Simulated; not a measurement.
# Levels of theory for the phonons of YB6 (Pm-3m), part 2 of 2

Which level is worth its cost for the vibrations of YB6 (Pm-3m)?

DFT PBEsol, scalar-relativistic, plane waves, PAW (the session's first sound run).

So far. Step 4 (Tight relaxation): The largest force component left is 0.063 meV/Å and the pressure is -0.001 GPa, within the tolerances set. The cell now holds 9.67 Å³/atom.

The database entry behind the starting cell differs from later determinations by our own check (about 0.3 % long, ideal inner coordinate), so it need not match the best structure at ambient conditions.

## (5) Phonons at this level, cutoff 420 eV, level PBEsol, PAW

Phonons at the base level, against which the other rungs are read.

input.yaml

```yaml
crystal:
  lattice:
    - [4.0755295568, 0.0, 0.0]
    - [0.0, 4.0755295568, 0.0]
    - [0.0, 0.0, 4.0755295568]
  atoms:
    - { symbol: "Y", position: [0.0, 0.0, 0.0] }
    - { symbol: B, position: [0.1987990666, 0.5, 0.5] }
    - { symbol: B, position: [0.5, 0.1987990666, 0.5] }
    - { symbol: B, position: [0.8012009334, 0.5, 0.5] }
    - { symbol: B, position: [0.5, 0.8012009334, 0.5] }
    - { symbol: B, position: [0.5, 0.5, 0.1987990666] }
    - { symbol: B, position: [0.5, 0.5, 0.8012009334] }
kpoints:
  mp_grid: { grid: [12, 12, 12] }
hamiltonian:
  xc: pbesol
scf:
  occupations: { method: methfessel_paxton, width: 0.2 }
output:
  eigenvalues: true
phonons:
  method: dfpt
```

The run is started by

```sh
dft run input.yaml --threads 4 --pin off --max-ram 16384MiB --backend cpu --events-out ev --progress --plain --runs-dir out
```

Numbers of over 12 decimals in the logs are rounded to 6 here.

Log:

```text
zone centre: on kpoints.mp_grid the ground state, and the responses unless they are solved on pairs of k-points, stand on 343 of the mesh's 1728 k-points, reduced under 4 symmetry operations, with k and −k counted as one. Each operation leaves every solved displacement unchanged or reverses it
[...]
Crystal: 7 atoms, lattice volume = 67.694 Å³
Basis set: ecut = 420 eV, 1357 PW (Γ), exchange–correlation on 60×60×60 points (8 copies of the dense FFT grid, shifted against one another)
Bands: 22, of which v1, the nominal top of the filled ones, is band 15 counted from 1 (14 counted from 0)
Symmetry: 48 space group operations
k-points: 343 of 1728 (irreducible under 4 space group operations, time reversal used)
[...]
SCF iter   1: F=—  HF=-4713.901770 eV  |F-HF|=—  |Δ(HF+E_count)|=         —  Δρ=5.21e-3  dr2=4.21e-2  ethr=1.77e-3  ⟨swp⟩=5.6  Hψ=37108  notcnv=0
[...]
SCF iter   8: F=-4713.889623 eV  HF=-4713.889623 eV  |F-HF|=3.64e-12  |Δ(HF+E_count)|=  7.28e-12  S|Δr|=    0.00e0  Δρ=1.39e-7  dr2=7.77e-12  ethr=1.00e-12  ⟨swp⟩=9.1  Hψ=44494  notcnv=0
SCF 1 converged in 8 iterations: F = -4713.889623 eV  dr2 = 7.77e-12
[...]
DFPT response loops at Γ: preconditioner auto → Kerker (q_TF=auto, 2.369 Å⁻¹) (partly filled bands, converged f_vac=0.000); β = 1.00, the filter's whole step (`scf.mixing.beta` (0.50) is not read by the response loops under this deck's `scf.mixing.preconditioner`; to damp them name `kerker` or `kerker_dos`, under which they read `scf.mixing.beta`, and type it under 1.00, their step now; both keys bind the ground state too); Broyden in place of MSR1
SCF converged after 8 iterations
[...]
Free energy (F): -4713.889623 eV
[...]
Internal energy: -4713.888836 eV  (E = F + TS)
E sigma→0 (E₀):  -4713.889426 eV
Entropy (-TS):   -0.000787 eV (-0.112 meV/atom)
Fermi energy:    11.669383 eV
[...]
--- Band table (eV; the first three rows and the last of 343) ---
  k-point 0: bands = [... 11 lower, 9.6263, 9.6263, 9.6263, 12.6374, 12.6374, 12.7188, 12.7188, 12.7188, ... 3 higher]
  k-point 1: bands = [... 11 lower, 9.4111, 9.4111, 9.6606, 11.7299, 12.7029, 12.9970, 12.9970, 13.6706, ... 3 higher]
  k-point 2: bands = [... 11 lower, 8.9447, 8.9447, 9.7596, 10.8621, 12.8918, 13.4703, 13.4703, 14.3151, ... 3 higher]
  k-point 342: bands = [... 11 lower, 9.0716, 9.0716, 9.0716, 14.2706, 14.5011, 14.5011, 14.8192, 14.8192, ... 3 higher]
--- Phonons (Γ-DFPT): 3 representative perturbations + reference, on 343 of 1728 k-points (Σ response iterations 9) ---
  k mesh reduced under 4 symmetry operations, with k and −k counted as one. Each operation leaves every solved displacement unchanged or reverses it
  ASR residual: 1.976e-5 → 0.000e0 eV/Å²; symmetrization residual: 4.862e-7 eV/Å²
  ASR residual per site (eV/Å²): 8.47e-6 1.98e-5 1.98e-5 1.98e-5 1.98e-5 1.98e-5 1.98e-5
  Γ frequencies (cm⁻¹): 0.00 0.00 0.00 106.35 106.35 106.35 520.92 520.92 520.92 544.84 544.84 544.84 721.49 721.49 721.49 881.64 881.64 881.64 1207.51 1207.51 1363.57
  non-analytic LO–TO correction: not included (Born effective charges unavailable; polar crystals: no LO–TO splitting at Γ)
```

Elapsed: 47 s, on 4 threads of Arm Neoverse V1, shared host; peak memory 1.9 GiB.

The column dr2 measures how far the density is from self-consistency, as an energy; F and HF (Harris–Foulkes) agree once it is small.

Numbers from this step:

* sum-rule residual before enforcement: 1.98e-5 eV/Å²
* point group: m-3m
* highest optical mode at the zone centre (no LO-TO term): 1364 cm⁻¹
* lowest optical zone-centre mode: 106.3 cm⁻¹

Patterns of degenerate modes are one choice out of their space. Modes at Γ, with each element's share of the kinetic energy:

```
mode  frequency (cm⁻¹)  symmetry  Y %  B %
   1               0.0  acoustic   58   42
   2               0.0  acoustic   58   42
   3               0.0  acoustic   58   42
   4             106.3       T1u   42   58
   5             106.3       T1u   42   58
   6             106.3       T1u   42   58
   7             520.9       T2u    0  100
   8             520.9       T2u    0  100
   9             520.9       T2u    0  100
  10             544.8       T1g    0  100
  11             544.8       T1g    0  100
  12             544.8       T1g    0  100
  13             721.5       T2g    0  100
  14             721.5       T2g    0  100
  15             721.5       T2g    0  100
  16             881.6       T1u    0  100
  17             881.6       T1u    0  100
  18             881.6       T1u    0  100
  19            1207.5        Eg    0  100
  20            1207.5        Eg    0  100
  21            1363.6       A1g    0  100
```

Displacements in mode 4 (106.3 cm⁻¹), the largest set to 1:
```
Y1  -0.05  0.07  0.71
B2   0.07 -0.09 -0.96
B3   0.06 -0.10 -0.96
B4   0.07 -0.09 -0.96
B5   0.06 -0.10 -0.96
B6   0.06 -0.09 -1.00
B7   0.06 -0.09 -1.00
```

Displacements in mode 14 (721.5 cm⁻¹), the largest set to 1:
```
Y1   0.00  0.00  0.00
B2   0.00 -0.60  1.00
B3  -0.60  0.00  0.75
B4   0.00  0.60 -1.00
B5   0.60  0.00 -0.75
B6   1.00  0.75  0.00
B7  -1.00 -0.75  0.00
```

Acoustic zeros apart, the lowest mode solved is real, 106 cm⁻¹.

## (6) Relaxation at the next level, cutoff 420 eV, level LDA, PAW

LDA is the simplest rung. It overbinds, so a smaller cell is to be expected. The cell is relaxed at this level first, starting from the base cell; the level goes from PBEsol, PAW to LDA, PAW.

This step: DFT LDA, scalar-relativistic, plane waves, PAW.

input.yaml, as its differences from that of step 5:

```diff
@@ -16,3 +16,3 @@
 hamiltonian:
-  xc: pbesol
+  xc: lda
 scf:
@@ -20,4 +20,9 @@
 output:
+  forces: true
+  stress: true
   eigenvalues: true
-phonons:
-  method: dfpt
+relax:
+  adjacent_minimum: "off"
+  f_tol: 0.001
+  max_steps: 60
+  cell: { stress_tol: 0.01 }
```

Log:

```text
[...]
Crystal: 7 atoms, lattice volume = 67.694 Å³
Basis set: ecut = 420 eV, 1357 PW (Γ)
Bands: 22, of which v1, the nominal top of the filled ones, is band 15 counted from 1 (14 counted from 0)
Symmetry: 48 space group operations
[...]
k-points: 84 of 1728
[...]
cell:  # Å, volume = 65.9793 Å³
    - [4.040817, 0, 0]
    - [0, 4.040817, 0]
    - [0, 0, 4.040817]
  atoms:
    - { symbol: Y, position: [0, 0, 0] }
    - { symbol: B, position: [0.198998, 0.5, 0.5] }
    - { symbol: B, position: [0.5, 0.198998, 0.5] }
    - { symbol: B, position: [0.801002, 0.5, 0.5] }
    - { symbol: B, position: [0.5, 0.801002, 0.5] }
    - { symbol: B, position: [0.5, 0.5, 0.198998] }
    - { symbol: B, position: [0.5, 0.5, 0.801002] }
[key lines of the parts left out:]
SCF converged after 4 iterations
Free energy (F): -4647.074228 eV
Fermi energy:    11.831033 eV
P = ⅓ Tr σ = -0.0014 GPa (-0.014 kbar)
```

Elapsed: 14 s, on 4 threads; peak memory 0.44 GiB.

The steps of the relaxation:

| step | energy less that of the first step (eV) | largest force component (eV/Å) | pressure (GPa) | volume (Å³) |
| --- | --- | --- | --- | --- |
| 1 | 0.0000 | 0.1545 | -4.66 | 67.69 |
| 2 | -0.0234 | 0.1726 | -1.74 | 66.58 |
| 3 | -0.0286 | 0.0386 | 0.02 | 65.98 |
| 4 | -0.0286 | 0.0026 | 0.01 | 66.00 |
| 5 | -0.0286 | 0.0000 | 0.00 | 66.00 |
| 6* | -0.0258 | 0.0008 | -0.05 | 66.00 |
| 7 | -0.0258 | 0.0002 | 0.00 | 65.98 |
| 8* | -0.0258 | 0.0002 | 0.00 | 65.98 |

Relaxation steps marked * repeat the geometry before them on a plane-wave basis chosen anew for their cell, so energy and pressure can jump there.

The run keeps the 48 symmetry operations that it works with, so distortions that break them were not tested.

```csv
"conventional cell, symmetrised",before,after,change
a (Å),4.076,4.041,-0.9 %
b (Å),4.076,4.041,-0.9 %
c (Å),4.076,4.041,-0.9 %
volume (Å³/atom),9.67,9.43,-2.5 %
```

Numbers from this step:

```yaml
pressure: -0.001412 GPa
volume_per_atom: 9.426 Å³
```

The volume is 9.43 Å³/atom, -2.5 % against the base level.

The cell shrank by 2.5 % in volume.

## (7) Phonons at this level, cutoff 420 eV, level LDA, PAW

Phonons at this level's own cell.

input.yaml

```yaml
crystal:
  lattice:
    - [4.0408165958, 0.0, 0.0]
    - [0.0, 4.0408165958, 0.0]
    - [0.0, 0.0, 4.0408165958]
  atoms:
    - { symbol: "Y", position: [0.0, 0.0, 0.0] }
    - { symbol: B, position: [0.1989982955, 0.5, 0.5] }
    - { symbol: B, position: [0.5, 0.1989982955, 0.5] }
    - { symbol: B, position: [0.8010017045, 0.5, 0.5] }
    - { symbol: B, position: [0.5, 0.8010017045, 0.5] }
    - { symbol: B, position: [0.5, 0.5, 0.1989982955] }
    - { symbol: B, position: [0.5, 0.5, 0.8010017045] }
kpoints:
  mp_grid: { grid: [12, 12, 12] }
hamiltonian:
  xc: lda
scf:
  occupations: { method: methfessel_paxton, width: 0.2 }
output:
  eigenvalues: true
phonons:
  method: dfpt
```

Log:

```text
[...]
Crystal: 7 atoms, lattice volume = 65.979 Å³
Basis set: ecut = 420 eV, 1309 PW (Γ), exchange–correlation on 60×60×60 points (8 copies of the dense FFT grid, shifted against one another)
Bands: 22, of which v1, the nominal top of the filled ones, is band 15 counted from 1 (14 counted from 0)
Symmetry: 48 space group operations
k-points: 343 of 1728 (irreducible under 4 space group operations, time reversal used)
[...]
k-point 2: bands = [... 11 lower, 9.0518, 9.0518, 9.8697, 11.0159, 13.0889, 13.6634, 13.6634, 14.5072, ... 3 higher]
  k-point 342: bands = [... 11 lower, 9.1784, 9.1784, 9.1784, 14.5268, 14.7101, 14.7101, 15.0769, 15.0769, ... 3 higher]
[...]
ASR residual: 7.271e-5 → 0.000e0 eV/Å²; symmetrization residual: 1.135e-6 eV/Å²
  ASR residual per site (eV/Å²): 7.27e-5 1.17e-5 1.17e-5 1.17e-5 1.17e-5 1.17e-5 1.17e-5
[...]
[key lines of the parts left out:]
SCF converged after 8 iterations
Free energy (F): -4647.074229 eV
Fermi energy:    11.831034 eV
```

It took 45 s on 4 threads; peak memory 1.9 GiB.

The highest optical mode at the zone centre (no LO-TO term) is 1388.5 cm⁻¹, +25.0 cm⁻¹ against the base run, at a volume -2.5 % from the base. Acoustic zeros apart, the lowest mode solved is real, 113 cm⁻¹.

## (8) Relaxation at the next level, cutoff 500 eV, level r2SCAN, PAW

The meta-GGA r2SCAN uses the kinetic energy density and often gives cells nearer experiment than a GGA. The cell is relaxed at this level first, starting from the base cell; the level goes from PBEsol, PAW to r2SCAN, PAW, with a cutoff of 500 eV.

This step: DFT r2SCAN, scalar-relativistic, plane waves, PAW.

input.yaml

```yaml
crystal:
  lattice:
    - [4.0755295568, 0.0, 0.0]
    - [0.0, 4.0755295568, 0.0]
    - [0.0, 0.0, 4.0755295568]
  atoms:
    - { symbol: "Y", position: [0.0, 0.0, 0.0] }
    - { symbol: B, position: [0.1987990666, 0.5, 0.5] }
    - { symbol: B, position: [0.5, 0.1987990666, 0.5] }
    - { symbol: B, position: [0.8012009334, 0.5, 0.5] }
    - { symbol: B, position: [0.5, 0.8012009334, 0.5] }
    - { symbol: B, position: [0.5, 0.5, 0.1987990666] }
    - { symbol: B, position: [0.5, 0.5, 0.8012009334] }
kpoints:
  mp_grid: { grid: [12, 12, 12] }
hamiltonian:
  xc: r2scan
scf:
  occupations: { method: methfessel_paxton, width: 0.2 }
output:
  forces: true
  stress: true
  eigenvalues: true
relax:
  adjacent_minimum: "off"
  f_tol: 0.001
  max_steps: 60
  cell: { stress_tol: 0.01 }
```

Log:

```text
[...]
Crystal: 7 atoms, lattice volume = 67.694 Å³
Basis set: ecut = 500 eV, 1743 PW (Γ), exchange–correlation on 120×120×120 points (64 copies of the dense FFT grid, shifted against one another)
Bands: 22, of which v1, the nominal top of the filled ones, is band 15 counted from 1 (14 counted from 0)
Symmetry: 48 space group operations
[...]
k-points: 84 of 1728
[...]
cell:  # Å, volume = 68.3790 Å³
    - [4.089224, 0, 0]
    - [0, 4.089224, 0]
    - [0, 0, 4.089224]
  atoms:
    - { symbol: Y, position: [0, 0, 0] }
    - { symbol: B, position: [0.198932, 0.5, 0.5] }
    - { symbol: B, position: [0.5, 0.198932, 0.5] }
    - { symbol: B, position: [0.801068, 0.5, 0.5] }
    - { symbol: B, position: [0.5, 0.801068, 0.5] }
    - { symbol: B, position: [0.5, 0.5, 0.198932] }
    - { symbol: B, position: [0.5, 0.5, 0.801068] }
[key lines of the parts left out:]
SCF converged after 5 iterations
Free energy (F): -4802.311642 eV
Fermi energy:    11.857643 eV
P = ⅓ Tr σ = 0.0013 GPa (0.013 kbar)
```

Elapsed: 21 s, on 4 threads; peak memory 0.58 GiB; 82 s of CPU time.

Step by step:

```csv
step,energy less that of the first step (eV),largest force component (eV/Å),pressure (GPa),volume (Å³)
1,0.0000,0.0023,1.83,67.69
2,-0.0034,0.0357,0.59,68.17
3,-0.0038,0.0175,0.04,68.37
4,-0.0038,0.0040,0.00,68.38
5,-0.0038,0.0001,0.00,68.38
6*,-0.0039,0.0001,0.00,68.38
```

Relaxation steps marked * repeat the geometry before them on a plane-wave basis chosen anew for their cell, so energy and pressure can jump there.

Forces are held to the 48 operations that the run works with; a distortion that breaks them can't arise in this run.

```
conventional cell, symmetrised  before  after  change
                         a (Å)   4.076  4.089  +0.3 %
                         b (Å)   4.076  4.089  +0.3 %
                         c (Å)   4.076  4.089  +0.3 %
              volume (Å³/atom)    9.67   9.77  +1.0 %
```

This step gave:

```
pressure        : 0.001311 GPa
volume per atom : 9.768 Å³
```

The volume is 9.77 Å³/atom, +1.0 % against the base level.

## (9) Phonons at this level, cutoff 500 eV, level r2SCAN, PAW

Phonons at this level's own cell.

input.yaml

```yaml
crystal:
  lattice:
    - [4.089224018, 0.0, 0.0]
    - [0.0, 4.089224018, 0.0]
    - [0.0, 0.0, 4.089224018]
  atoms:
    - { symbol: "Y", position: [0.0, 0.0, 0.0] }
    - { symbol: B, position: [0.1989322433, 0.5, 0.5] }
    - { symbol: B, position: [0.5, 0.1989322433, 0.5] }
    - { symbol: B, position: [0.8010677567, 0.5, 0.5] }
    - { symbol: B, position: [0.5, 0.8010677567, 0.5] }
    - { symbol: B, position: [0.5, 0.5, 0.1989322433] }
    - { symbol: B, position: [0.5, 0.5, 0.8010677567] }
kpoints:
  mp_grid: { grid: [12, 12, 12] }
hamiltonian:
  xc: r2scan
scf:
  occupations: { method: methfessel_paxton, width: 0.2 }
output:
  eigenvalues: true
phonons:
  method: dfpt
```

Log:

```text
[...]
Crystal: 7 atoms, lattice volume = 68.379 Å³
Basis set: ecut = 500 eV, 1743 PW (Γ), exchange–correlation on 150×150×150 points (125 copies of the dense FFT grid, shifted against one another)
Bands: 22, of which v1, the nominal top of the filled ones, is band 15 counted from 1 (14 counted from 0)
Symmetry: 48 space group operations
k-points: 518 of 1728 (irreducible under 2 space group operations, time reversal used)
[...]
k-point 2: bands = [... 11 lower, 8.9075, 8.9075, 9.7772, 11.0047, 13.1295, 13.6530, 13.6530, 14.6011, ... 3 higher]
  k-point 517: bands = [... 11 lower, 9.0196, 9.0196, 9.0196, 14.6590, 14.6590, 14.9103, 15.0635, 15.0635, ... 3 higher]
[...]
ASR residual: 5.002e-4 → 0.000e0 eV/Å²; symmetrization residual: 2.468e-6 eV/Å²
  ASR residual per site (eV/Å²): 2.94e-5 5.00e-4 5.00e-4 5.00e-4 5.00e-4 5.00e-4 5.00e-4
[...]
[key lines of the parts left out:]
SCF converged after 10 iterations
Free energy (F): -4802.311647 eV
Fermi energy:    11.857642 eV
```

Wall time 3.7 min (4 threads); peak memory 3.6 GiB; 15 min of CPU time.

The highest optical mode at the zone centre (no LO-TO term) is 1345.8 cm⁻¹, -17.8 cm⁻¹ against the base run, at a volume +1.0 % from the base. Acoustic zeros apart, the lowest mode solved is real, 117 cm⁻¹.

## (10) Side by side

Times are for 4 threads of Arm Neoverse V1, shared host. Results by setting:

| no. | level | highest optical mode at the zone centre (no LO-TO term) (cm⁻¹) | volume per atom (Å³) | lowest optical zone-centre mode (cm⁻¹) | time | memory (GiB) |
| --- | --- | --- | --- | --- | --- | --- |
| 1 | PBEsol, PAW | 1364 | 9.671 | 106.3 | 47 s | 1.9 |
| 2 | LDA, PAW | 1389 | 9.426 | 112.7 | 45 s | 1.9 |
| 3 | r2SCAN, PAW | 1346 | 9.768 | 117.1 | 3.7 min | 3.6 |

## (11) The ladder

All rungs together, with their cost.

Cost is the CPU time of the rung's last relaxation and its phonon run. Ladder, by row:

```csv
level,volume (Å³/atom),gap on mesh (eV),highest optical mode at Γ (cm⁻¹),"lowest solved mode, acoustic zeros apart (cm⁻¹)",highest frequency (cm⁻¹),zero-point energy (eV/cell),mean ε∞,core-minutes
"PBEsol, PAW",9.671,0,1364,106.3,–,–,–,3.5
"LDA, PAW",9.426,0,1388,112.7,–,–,–,3.7
"r2SCAN, PAW",9.768,0,1346,117.1,–,–,–,16.1
```

## (12) What came out

```
highest optical mode at the zone centre (no LO-TO term), PBEsol, PAW : 1364 cm⁻¹
highest optical mode at the zone centre (no LO-TO term), LDA, PAW    : 1389 cm⁻¹
highest optical mode at the zone centre (no LO-TO term), r2SCAN, PAW : 1346 cm⁻¹
```

What this shows: By the CPU time of the phonon run, the cheapest rung within 2 % of the dearest one (r2SCAN, PAW, 1346 cm⁻¹) in this frequency is PBEsol, PAW (1364 cm⁻¹). Cost alone does not say which rung is right; that takes a measurement or a higher method. Across the rungs the highest optical mode at the zone centre (no LO-TO term) spans 1346 cm⁻¹ (r2SCAN, PAW) to 1389 cm⁻¹ (LDA, PAW), a spread of 3.1 % of the base value, while the cell spans 9.43 (LDA, PAW) to 9.77 Å³/atom (r2SCAN, PAW). Rung by rung, a larger cell goes with a softer mode, which suggests that volume drives much of the spread. The phonon runs cost from 2.8 min (LDA, PAW) to 15 min (r2SCAN, PAW) of CPU time. The lowest optical mode at Γ spans 106 cm⁻¹ (PBEsol, PAW) to 117 cm⁻¹ (r2SCAN, PAW). With no gap, or one that is small against the smearing, the frequencies hang on the k mesh and the smearing, most of all near Kohn anomalies. The phonon runs are without spin polarisation, although the cell has an odd electron count. These are harmonic frequencies at zero temperature: anharmonic shifts, linewidths and thermal expansion are left out.

[Logs are printed without paths, hosts, clocks, repeated set-up lines and the standing remarks that a program may print on its own settings, such as how far it seeks lower states.]

[Hosts, paths, dates, database ids (printed as entryN), source tags and the programs' standing remarks are cut or masked in the printed files.]
